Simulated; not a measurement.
# The substitutional impurity C_Ga in GaN (P6_3mc) at charge +1

How does the lattice of GaN (P6_3mc) respond to C_Ga at charge +1, and which states lie at the filling edge? The model is a cell of 72 host atoms with 1 Ga taken out and 1 C put in.

Method: plane-wave PAW DFT, r2SCAN; relaxation and single points of a defect supercell at fixed charge in a uniform background.

**1. Starting point**

The cell holds 72 atoms: 35 Ga, 36 N and 1 C. Its edges and angles: a = 9.550 Å, b = 9.550 Å, c = 10.368 Å, α = 90.0°, β = 90.0°, γ = 120.0°. It derives from GaN (space group P6_3mc). Nearest the centre at fractional (0.444, 0.556, 0.500): C34 at 0.00 Å, N11 at 1.95 Å, N43 at 1.95 Å, N35 at 1.95 Å, N40 at 1.95 Å, Ga9 at 3.18 Å, Ga13 at 3.18 Å, Ga41 at 3.18 Å. The cell carries charge +1.

Coordinates:

```xyz
72
Lattice="9.5498 0.0000 0.0000 -4.7749 8.2704 0.0000 0.0000 0.0000 10.3677" Properties=species:S:1:pos:R:3 pbc="T T T"
Ga    1.5916    0.9189    2.5873
Ga    0.0000    1.8379    5.1792
N     1.5916    0.9189    4.5405
N     0.0000    1.8379    1.9486
Ga    1.5916    0.9189    7.7711
Ga    0.0000    1.8379   10.3630
N     1.5916    0.9189    9.7243
N     0.0000    1.8379    7.1324
Ga    0.0000    3.6757    2.5873
Ga   -1.5916    4.5947    5.1792
N     0.0000    3.6757    4.5405
N    -1.5916    4.5947    1.9486
Ga    0.0000    3.6757    7.7711
Ga   -1.5916    4.5947   10.3630
N     0.0000    3.6757    9.7243
N    -1.5916    4.5947    7.1324
Ga   -1.5916    6.4325    2.5873
Ga   -3.1833    7.3515    5.1792
N    -1.5916    6.4325    4.5405
N    -3.1833    7.3515    1.9486
Ga   -1.5916    6.4325    7.7711
Ga   -3.1833    7.3515   10.3630
N    -1.5916    6.4325    9.7243
N    -3.1833    7.3515    7.1324
Ga    4.7749    0.9189    2.5873
Ga    3.1833    1.8379    5.1792
N     4.7749    0.9189    4.5405
N     3.1833    1.8379    1.9486
Ga    4.7749    0.9189    7.7711
Ga    3.1833    1.8379   10.3630
N     4.7749    0.9189    9.7243
N     3.1833    1.8379    7.1324
Ga    3.1833    3.6757    2.5873
C     1.5916    4.5947    5.1792
N     3.1833    3.6757    4.5405
N     1.5916    4.5947    1.9486
Ga    3.1833    3.6757    7.7711
Ga    1.5916    4.5947   10.3630
N     3.1833    3.6757    9.7243
N     1.5916    4.5947    7.1324
Ga    1.5916    6.4325    2.5873
Ga    0.0000    7.3515    5.1792
N     1.5916    6.4325    4.5405
N     0.0000    7.3515    1.9486
Ga    1.5916    6.4325    7.7711
Ga    0.0000    7.3515   10.3630
N     1.5916    6.4325    9.7243
N     0.0000    7.3515    7.1324
Ga    7.9582    0.9189    2.5873
Ga    6.3665    1.8379    5.1792
N     7.9582    0.9189    4.5405
N     6.3665    1.8379    1.9486
Ga    7.9582    0.9189    7.7711
Ga    6.3665    1.8379   10.3630
N     7.9582    0.9189    9.7243
N     6.3665    1.8379    7.1324
Ga    6.3665    3.6757    2.5873
Ga    4.7749    4.5947    5.1792
N     6.3665    3.6757    4.5405
N     4.7749    4.5947    1.9486
Ga    6.3665    3.6757    7.7711
Ga    4.7749    4.5947   10.3630
N     6.3665    3.6757    9.7243
N     4.7749    4.5947    7.1324
Ga    4.7749    6.4325    2.5873
Ga    3.1833    7.3515    5.1792
N     4.7749    6.4325    4.5405
N     3.1833    7.3515    1.9486
Ga    4.7749    6.4325    7.7711
Ga    3.1833    7.3515   10.3630
N     4.7749    6.4325    9.7243
N     3.1833    7.3515    7.1324
```

Known beforehand: the electronic dielectric constant, (5.83, 5.83, 6.02), and the static one, (10.10, 10.10, 11.19), computed on the host (DFPT, PBEsol, on the r2SCAN cell), and a cell off the functional's own equilibrium shifts the ionic part.

The cell's shortest repeat is 9.5 Å.

**2. Relaxing the atoms, r2SCAN**

Random displacements of about 0.05 Å break the site symmetry at the start, so that the relaxation can reach a distorted minimum if there is one. Forces are taken at one point at (¼, ¼, ¼). The cell holds 1 electron fewer than the neutral one, with a uniform background that keeps it neutral on the whole.

qp1.relax/input.yaml

```yaml
crystal:
  lattice:
    - [9.54981763, 0.0, 0.0]
    - [-4.77490882, 8.27038467, 0.0]
    - [0.0, 0.0, 10.36766323]
  atoms:
    - { symbol: Ga, position: [0.22222222, 0.11111111, 0.24955312] }
    - { symbol: Ga, position: [0.11111111, 0.22222222, 0.49955312] }
    - { symbol: "N", position: [0.22222222, 0.11111111, 0.43794688] }
    - { symbol: "N", position: [0.11111111, 0.22222222, 0.18794688] }
    - { symbol: Ga, position: [0.22222222, 0.11111111, 0.74955312] }
    - { symbol: Ga, position: [0.11111111, 0.22222222, 0.99955312] }
    - { symbol: "N", position: [0.22222222, 0.11111111, 0.93794688] }
    - { symbol: "N", position: [0.11111111, 0.22222222, 0.68794688] }
    - { symbol: Ga, position: [0.22222222, 0.44444444, 0.24955312] }
    - { symbol: Ga, position: [0.11111111, 0.55555556, 0.49955312] }
    - { symbol: "N", position: [0.22222222, 0.44444444, 0.43794688] }
    - { symbol: "N", position: [0.11111111, 0.55555556, 0.18794688] }
    - { symbol: Ga, position: [0.22222222, 0.44444444, 0.74955312] }
    - { symbol: Ga, position: [0.11111111, 0.55555556, 0.99955312] }
    - { symbol: "N", position: [0.22222222, 0.44444444, 0.93794688] }
    - { symbol: "N", position: [0.11111111, 0.55555556, 0.68794688] }
    - { symbol: Ga, position: [0.22222222, 0.77777778, 0.24955312] }
    - { symbol: Ga, position: [0.11111111, 0.88888889, 0.49955312] }
    - { symbol: "N", position: [0.22222222, 0.77777778, 0.43794688] }
    - { symbol: "N", position: [0.11111111, 0.88888889, 0.18794688] }
    - { symbol: Ga, position: [0.22222222, 0.77777778, 0.74955312] }
    - { symbol: Ga, position: [0.11111111, 0.88888889, 0.99955312] }
    - { symbol: "N", position: [0.22222222, 0.77777778, 0.93794688] }
    - { symbol: "N", position: [0.11111111, 0.88888889, 0.68794688] }
    - { symbol: Ga, position: [0.55555556, 0.11111111, 0.24955312] }
    - { symbol: Ga, position: [0.44444444, 0.22222222, 0.49955312] }
    - { symbol: "N", position: [0.55555556, 0.11111111, 0.43794688] }
    - { symbol: "N", position: [0.44444444, 0.22222222, 0.18794688] }
    - { symbol: Ga, position: [0.55555556, 0.11111111, 0.74955312] }
    - { symbol: Ga, position: [0.44444444, 0.22222222, 0.99955312] }
    - { symbol: "N", position: [0.55555556, 0.11111111, 0.93794688] }
    - { symbol: "N", position: [0.44444444, 0.22222222, 0.68794688] }
    - { symbol: Ga, position: [0.55555556, 0.44444444, 0.24955312] }
    - { symbol: C, position: [0.44444444, 0.55555556, 0.49955312] }
    - { symbol: "N", position: [0.55555556, 0.44444444, 0.43794688] }
    - { symbol: "N", position: [0.44444444, 0.55555556, 0.18794688] }
    - { symbol: Ga, position: [0.55555556, 0.44444444, 0.74955312] }
    - { symbol: Ga, position: [0.44444444, 0.55555556, 0.99955312] }
    - { symbol: "N", position: [0.55555556, 0.44444444, 0.93794688] }
    - { symbol: "N", position: [0.44444444, 0.55555556, 0.68794688] }
    - { symbol: Ga, position: [0.55555556, 0.77777778, 0.24955312] }
    - { symbol: Ga, position: [0.44444444, 0.88888889, 0.49955312] }
    - { symbol: "N", position: [0.55555556, 0.77777778, 0.43794688] }
    - { symbol: "N", position: [0.44444444, 0.88888889, 0.18794688] }
    - { symbol: Ga, position: [0.55555556, 0.77777778, 0.74955312] }
    - { symbol: Ga, position: [0.44444444, 0.88888889, 0.99955312] }
    - { symbol: "N", position: [0.55555556, 0.77777778, 0.93794688] }
    - { symbol: "N", position: [0.44444444, 0.88888889, 0.68794688] }
    - { symbol: Ga, position: [0.88888889, 0.11111111, 0.24955312] }
    - { symbol: Ga, position: [0.77777778, 0.22222222, 0.49955312] }
    - { symbol: "N", position: [0.88888889, 0.11111111, 0.43794688] }
    - { symbol: "N", position: [0.77777778, 0.22222222, 0.18794688] }
    - { symbol: Ga, position: [0.88888889, 0.11111111, 0.74955312] }
    - { symbol: Ga, position: [0.77777778, 0.22222222, 0.99955312] }
    - { symbol: "N", position: [0.88888889, 0.11111111, 0.93794688] }
    - { symbol: "N", position: [0.77777778, 0.22222222, 0.68794688] }
    - { symbol: Ga, position: [0.88888889, 0.44444444, 0.24955312] }
    - { symbol: Ga, position: [0.77777778, 0.55555556, 0.49955312] }
    - { symbol: "N", position: [0.88888889, 0.44444444, 0.43794688] }
    - { symbol: "N", position: [0.77777778, 0.55555556, 0.18794688] }
    - { symbol: Ga, position: [0.88888889, 0.44444444, 0.74955312] }
    - { symbol: Ga, position: [0.77777778, 0.55555556, 0.99955312] }
    - { symbol: "N", position: [0.88888889, 0.44444444, 0.93794688] }
    - { symbol: "N", position: [0.77777778, 0.55555556, 0.68794688] }
    - { symbol: Ga, position: [0.88888889, 0.77777778, 0.24955312] }
    - { symbol: Ga, position: [0.77777778, 0.88888889, 0.49955312] }
    - { symbol: "N", position: [0.88888889, 0.77777778, 0.43794688] }
    - { symbol: "N", position: [0.77777778, 0.88888889, 0.18794688] }
    - { symbol: Ga, position: [0.88888889, 0.77777778, 0.74955312] }
    - { symbol: Ga, position: [0.77777778, 0.88888889, 0.99955312] }
    - { symbol: "N", position: [0.88888889, 0.77777778, 0.93794688] }
    - { symbol: "N", position: [0.77777778, 0.88888889, 0.68794688] }
  host:
    repeats: [3, 3, 2]
    atoms:
      - { symbol: Ga, position: [0.66666667, 0.33333333, 0.49910624] }
      - { symbol: Ga, position: [0.33333333, 0.66666667, 0.99910624] }
      - { symbol: "N", position: [0.66666667, 0.33333333, 0.87589376] }
      - { symbol: "N", position: [0.33333333, 0.66666667, 0.37589376] }
total_charge: 1
basis:
  ecutwfc: 500
  xc_grid: 2
hamiltonian:
  xc: r2scan
  pseudopotentials: { kind: paw, paw: { folder: soft_1 } }
kpoints:
  mp_grid: { grid: [1, 1, 1], shift: [0.25, 0.25, 0.25] }
scf:
  occupations: { method: fixed }
  max_iter: 100
output:
  forces: true
  charged_corrections:
    epsilon: [5.83, 5.83, 6.02]
    static_epsilon: [10.1, 10.1, 11.19]
    defect_position: [0.444444, 0.555556, 0.499553]
relax:
  f_tol: 0.02
  max_steps: 80
  random_displacement: { amplitude: 0.05, seed: 9696 }
checkpoint:
  write: "../qp1.relax.run"
  compress: false
  write_wavefunctions: true
  write_every: 100000
```

On the command line:

```console
> dft run input.yaml --threads 8 --pin off --max-ram 15073MiB --backend cpu --events-out ev --progress --plain --runs-dir out
```

Numbers of over 12 decimals in the logs are rounded to 6 here.

Log:

```text
[... repeated set-up lines and file paths are left out, and long positions are rounded to six places ...]
Engine: dft, aarch64-unknown-linux-gnu
Pseudopotentials: kind: paw
Pseudopotential: Ga, paw, valence charge 13, recommended cutoff 500 eV (meta_gga), soft_1/Ga.paw
Pseudopotential: N, paw, valence charge 5, recommended cutoff 500 eV (meta_gga), soft_1/N.paw
Pseudopotential: C, paw, valence charge 4, recommended cutoff 500 eV (meta_gga), soft_1/C.paw
Functional definition: r2SCAN
  parameter k0 = 0.174
  parameter k1 = 0.065
  parameter a1 = 4.9479
  exchange = r2scan_x(k0 = k0, k1 = k1, a1 = a1)
  correlation = r2scan_c
Crystal: 72 atoms, lattice volume = 818.845 Å³
Basis set: ecut = 500 eV, 20899 PW (Γ), exchange–correlation on 144×144×160 points (8 copies of the dense FFT grid, shifted against one another)
Bands: 391, of which v1, the nominal top of the filled ones, is band 319 counted from 1 (318 counted from 0)
Symmetry: 1 space group operations
k-points: 1
Non-local potential: Ga, projectors of the file, l = 0: 2, l = 1: 2, l = 2: 3, l = 3: 1
Non-local potential: N, projectors of the file, l = 0: 2, l = 1: 2, l = 2: 1
Non-local potential: C, projectors of the file, l = 0: 2, l = 1: 2, l = 2: 1
PAW form: soft (Blöchl's): semilocal exchange-correlation on the pseudo side does not see the compensation charge
PAW frozen core: Ga, regenerated for the run's functional (the file was generated under x = pbe(κ = 0.804, μ = 0.219515), c = pbe(β = 0.066725))
PAW frozen core: N, regenerated for the run's functional (the file was generated under x = pbe(κ = 0.804, μ = 0.219515), c = pbe(β = 0.066725))
PAW frozen core: C, regenerated for the run's functional (the file was generated under x = pbe(κ = 0.804, μ = 0.219515), c = pbe(β = 0.066725))
PAW one-centre angular grid: Ga, 590 points (default); XC on 160 Gauss nodes
PAW one-centre angular grid: N, 302 points (default); XC on 160 Gauss nodes
PAW one-centre angular grid: C, 302 points (default); XC on 219 of its mesh's 2255 points in the sphere
Initial density: superposition of atomic densities (chi_scale 0.1, normalization cell, long waves kept (reshape's long-wave potential 0.30 eV rms))
Initial wavefunctions: pseudopotential atomic-orbital guess
Functional: x = r2scan, c = r2scan; τ floored in thin density (d = 2e-4 eV/Å³)
SCF iter   1: F=—  HF=-146837.517475 eV  |F-HF|=—  |Δ(HF+E_count)|=         —  Δρ=1.22e-1  dr2=1.10e2  dr2_τ=1.02e1  ethr=3.10e-3  ⟨swp⟩=4.0  Hψ=1017  notcnv=0  defer=67
preconditioner: auto → Resta (q_TF=auto, 2.617 Å⁻¹)  ε∞=4.3  [insulator: Δε(μ)=3.781 eV  Ē_g=17.949 eV  n_scr=236 (ndim 8)  ℏωp=32.8 eV  f_vac=0.000  ε∞_Penn≈4.3]
SCF iter   2: F=—  HF=-146813.677014 eV  |F-HF|=—  |Δ(HF+E_count)|=    2.38e1  Δρ=5.36e-2  dr2=1.39e1  dr2_τ=1.56e0  ethr=3.10e-3  ⟨swp⟩=3.0  Hψ=752  notcnv=0  defer=69
SCF iter   3: F=—  HF=-146814.127257 eV  |F-HF|=—  |Δ(HF+E_count)|=   4.50e-1  Δρ=2.00e-2  dr2=2.47e0  dr2_τ=1.57e-1  ethr=2.17e-3  ⟨swp⟩=2.0  Hψ=431  notcnv=0  defer=68
SCF iter   4: F=—  HF=-146813.944913 eV  |F-HF|=—  |Δ(HF+E_count)|=   1.82e-1  Δρ=5.55e-3  dr2=2.36e-1  dr2_τ=3.19e-2  ethr=3.87e-4  ⟨swp⟩=2.0  Hψ=747  notcnv=0  defer=70
SCF iter   5: F=—  HF=-146813.967878 eV  |F-HF|=—  |Δ(HF+E_count)|=   2.30e-2  Δρ=3.15e-3  dr2=7.33e-2  dr2_τ=8.53e-3  ethr=3.70e-5  ⟨swp⟩=3.0  Hψ=647  notcnv=0  defer=70
SCF iter   6: F=—  HF=-146813.969552 eV  |F-HF|=—  |Δ(HF+E_count)|=   1.67e-3  Δρ=1.24e-3  dr2=1.33e-2  dr2_τ=6.27e-4  ethr=1.15e-5  ⟨swp⟩=3.0  Hψ=435  notcnv=0  defer=70
SCF iter   7: F=—  HF=-146813.968693 eV  |F-HF|=—  |Δ(HF+E_count)|=   8.59e-4  Δρ=2.96e-4  dr2=8.69e-4  dr2_τ=3.16e-5  ethr=2.08e-6  ⟨swp⟩=2.0  Hψ=645  notcnv=0  defer=70
SCF iter   8: F=—  HF=-146813.969201 eV  |F-HF|=—  |Δ(HF+E_count)|=   5.08e-4  Δρ=1.10e-4  dr2=1.01e-4  dr2_τ=1.00e-5  ethr=1.36e-7  ⟨swp⟩=2.0  Hψ=712  notcnv=0  defer=70
SCF iter   9: F=-146813.969188 eV  HF=-146813.969190 eV  |F-HF|=1.55e-6  |Δ(HF+E_count)|=   1.09e-5  Δρ=3.02e-5  dr2=6.67e-6  dr2_τ=4.54e-7  ethr=1.57e-9  ⟨swp⟩=2.0  Hψ=1357  notcnv=0
SCF 1 converged in 9 iterations: F = -146813.969188 eV  dr2 = 6.67e-6
  greatest PAW one-centre occupation: 0.994 electrons in one spin orbital (limit 2), on the Ga atom at site 12 (counted from 0), in its partial waves of l = 2
relax step   1: F+E_penalty+E_count = -146813.96918821 eV  Δ(F+E_penalty+E_count) = +0.000e0 eV  max|allowed force component| = 3.452e0 eV/Å  Δτ_max = 0.0000 Å  (9 SCF iters, dr2 threshold 1.00e-5 eV, accepted)
[...]
relax step   2: F+E_penalty+E_count = -146817.00427625 eV  Δ(F+E_penalty+E_count) = -3.035e0 eV  max|allowed force component| = 3.087e0 eV/Å  Δτ_max = 0.1811 Å  (6 SCF iters, dr2 threshold 1.00e-4 eV, accepted)
relax step   3: F+E_penalty+E_count = -146818.54553675 eV  Δ(F+E_penalty+E_count) = -1.541e0 eV  max|allowed force component| = 1.259e0 eV/Å  Δτ_max = 0.2000 Å  (6 SCF iters, dr2 threshold 1.00e-4 eV, accepted)
relax step   4: F+E_penalty+E_count = -146818.77368302 eV  Δ(F+E_penalty+E_count) = -2.281e-1 eV  max|allowed force component| = 2.750e-1 eV/Å  Δτ_max = 0.0741 Å  (5 SCF iters, dr2 threshold 1.00e-4 eV, accepted)
relax step   5: F+E_penalty+E_count = -146818.76020005 eV  Δ(F+E_penalty+E_count) = +1.348e-2 eV  max|allowed force component| = 2.913e-1 eV/Å  Δτ_max = 0.0312 Å  (6 SCF iters, dr2 threshold 4.73e-6 eV, rejected (line search))
relax step   6: F+E_penalty+E_count = -146818.78300529 eV  Δ(F+E_penalty+E_count) = -9.322e-3 eV  max|allowed force component| = 4.606e-2 eV/Å  Δτ_max = 0.0128 Å  (7 SCF iters, accepted)
[...]
relax step   7: F+E_penalty+E_count = -146818.78328534 eV  Δ(F+E_penalty+E_count) = -2.801e-4 eV  max|allowed force component| = 1.103e-2 eV/Å  Δτ_max = 0.0032 Å  (6 SCF iters, accepted)
NSCF: frozen V_eff on 1 k-points
the band table was solved once a step of the walk had ended and its energy, with any forces and stress, was formed, with the checks that follow a solve (1514 applications of the Hamiltonian). They found nothing against the state; [...]
iter 1 solved again at ethr=2.36e-12 eV; its pass at ethr=3.10e-3 eV (dr2=1.50e-8 eV) is discarded
SCF iter   1: F=—  HF=-146818.783285 eV  |F-HF|=—  |Δ(HF+E_count)|=         —  Δρ=1.41e-6  dr2=1.50e-8  dr2_τ=9.47e-10  ethr=2.36e-12  ⟨swp⟩=2.0  Hψ=1378  notcnv=0
SCF iter   2: F=-146818.783285 eV  HF=-146818.783285 eV  |F-HF|=3.20e-10  |Δ(HF+E_count)|=   5.06e-9  Δρ=6.24e-7  dr2=3.62e-9  dr2_τ=1.92e-10  ethr=2.35e-12  ⟨swp⟩=4.0  Hψ=1046  notcnv=0
SCF 8 converged in 2 iterations: F = -146818.783285 eV  dr2 = 3.62e-9
NSCF: frozen V_eff on 1 k-points
the band table was solved once a step of the walk had ended and its energy, with any forces and stress, was formed, with the checks that follow a solve (1096 applications of the Hamiltonian). They found nothing against the state; [...]
SCF converged after 2 iterations
Free energy (F): -146818.783285 eV
Harris-Foulkes:  -146818.783285 eV  (|F-HF|=3.20e-10)
Internal energy: -146818.783285 eV  (E = F + TS)
E sigma→0 (E₀):  -146818.783285 eV
Fermi energy:    8.995557 eV
--- Per-component energies (eV) ---
  E_band       = -626.767080
  E_kinetic    = 8586.678924
  E_local      = -50152.108090  (includes V_loc(G=0)·N_el)
  E_nonlocal   = -1803.750214
  E_hartree    = 31667.105995
  E_xc         = -4139.606713
  E_vxc        = -5018.966184  (∫ρ·V_xc dr)
  E_paw        = -75175.775424  (= ΣΔE_a)
  E_vpaw       = -15846.902048  (= ΣTr[D̂ρ^β])
  E_aug_tail   = 0.000906  (compensation charges beyond the density's cutoff)
  E_vtau       = 274.067446  (kinetic-family band-sum trace: ∫τ·v_τ [+ j·A + Jᵃ·Aᵃ] dr)
  E_ewald      = -55777.382276
  E_core_change = -23.946394  (= ΣΔE_core)
  E_smearing   = -0.000000  (= −TS)
  E_closure    = -0.000000  (closes the sum)
  E_deformation_potential = 17.874055  (in the stress; not in F)
  Σ components = -146818.783285   (vs F -146818.783285, Δ=0.00e0)
--- Forces (eV/Å), atoms counted from 1 ---
  atom   1  Ga    -0.00033029     0.00028639     0.00010229
  atom   2  Ga    -0.00128760    -0.00387502    -0.00040242
  [... 6 atoms left out ...]
  atom   9  Ga     0.00011066    -0.00079878     0.00382874
  [... 1 atom left out ...]
  atom  11  N      0.00411609    -0.00434434     0.00096852
  [... 1 atom left out ...]
  atom  13  Ga    -0.00050909     0.00012835    -0.00083460
  [... 19 atoms left out ...]
  atom  33  Ga    -0.00088413    -0.00127253     0.00170025
  atom  34  C     -0.01103824     0.00964197    -0.01029023
  atom  35  N     -0.00339176    -0.00160536     0.00228100
  [... 4 atoms left out ...]
  atom  40  N      0.00429364    -0.00269861     0.00737583
  atom  41  Ga    -0.00033223     0.00084417     0.00388574
  [... 1 atom left out ...]
  atom  43  N      0.00247458    -0.00102084     0.00172222
  [... 1 atom left out ...]
  atom  45  Ga    -0.00097960     0.00084175     0.00001185
  [... 27 atoms left out ...]
  max |Σ_I F_I| component: 8.06e-3 eV/Å
--- Charged-cell corrections in eV (Makov–Payne, q = +1.000 e, ε = [10.100, 10.100, 11.190]) ---
  F (periodic)     = -146818.783285  (uncorrected; the corrections below are reported, never added to it)
  E_corr1          = +0.209877  (monopole, q²α_M/2ε̄L, of the cell on which ε is isotropic)
  F Makov-Payne    = -146818.573408  (F + E_corr1; no measured alignment; for a localised charge, not one spread in a band: unchecked)
  no potential alignment in this run, which stands beside a crystal: run the host's input off dft write-host-input, and read the two finished runs by dft place-levels (neither reads a slab, a wire or a sheet, whose cell leaves a vacuum)
--- Band table (eV) ---
  k-point 0: bands = ["-9.1497", "-7.1745", "-7.0158", "-6.9779", [... 383 left out ...] "18.3801", "18.4305", "18.5435", "18.6192"]
--- Relaxed structure (7 steps of the walk, 6 accepted, 0 SCFs on fresh bases) ---
  F+E_penalty+E_count = -146818.78328534 eV   max|allowed force component| = 1.103e-2 eV/Å
  atoms:
    - { symbol: Ga, position: [0.223054, 0.111458, 0.248597] }
    - { symbol: Ga, position: [0.117887, 0.225123, 0.500744] }
    [... 6 atoms left out ...]
    - { symbol: Ga, position: [0.230842, 0.448659, 0.252389] }
    [... 1 atom left out ...]
    - { symbol: N, position: [0.264633, 0.466602, 0.448407] }
    [... 1 atom left out ...]
    - { symbol: Ga, position: [0.224342, 0.445345, 0.740729] }
    [... 19 atoms left out ...]
    - { symbol: Ga, position: [0.552585, 0.448562, 0.252458] }
    - { symbol: C, position: [0.445129, 0.556124, 0.499529] }
    - { symbol: N, position: [0.535537, 0.465548, 0.448587] }
    [... 4 atoms left out ...]
    - { symbol: N, position: [0.445190, 0.555952, 0.652124] }
    - { symbol: Ga, position: [0.552455, 0.770234, 0.252358] }
    [... 1 atom left out ...]
    - { symbol: N, position: [0.534527, 0.736371, 0.448461] }
    [... 1 atom left out ...]
    - { symbol: Ga, position: [0.555848, 0.776775, 0.740749] }
    [... 27 atoms left out ...]
```

Elapsed: 4.5 min, on 8 threads of Arm Neoverse N1, shared host; peak memory 2.8 GiB; 27 min of CPU time.

[end of part 1 of 2]

[Logs are printed without paths, hosts, clocks, repeated set-up lines and the standing remarks that a program may print on its own settings, such as how far it seeks lower states.]

[Hosts, paths, dates, database ids (printed as entryN), source tags and the programs' standing remarks are cut or masked in the printed files.]

[A defect's name tells the site on which it was built; relaxed atoms can leave that site.]

[For some hosts the program warned that the k-mesh of the response run may be too coarse for force constants and the static dielectric constant; such warnings are not shown here.]
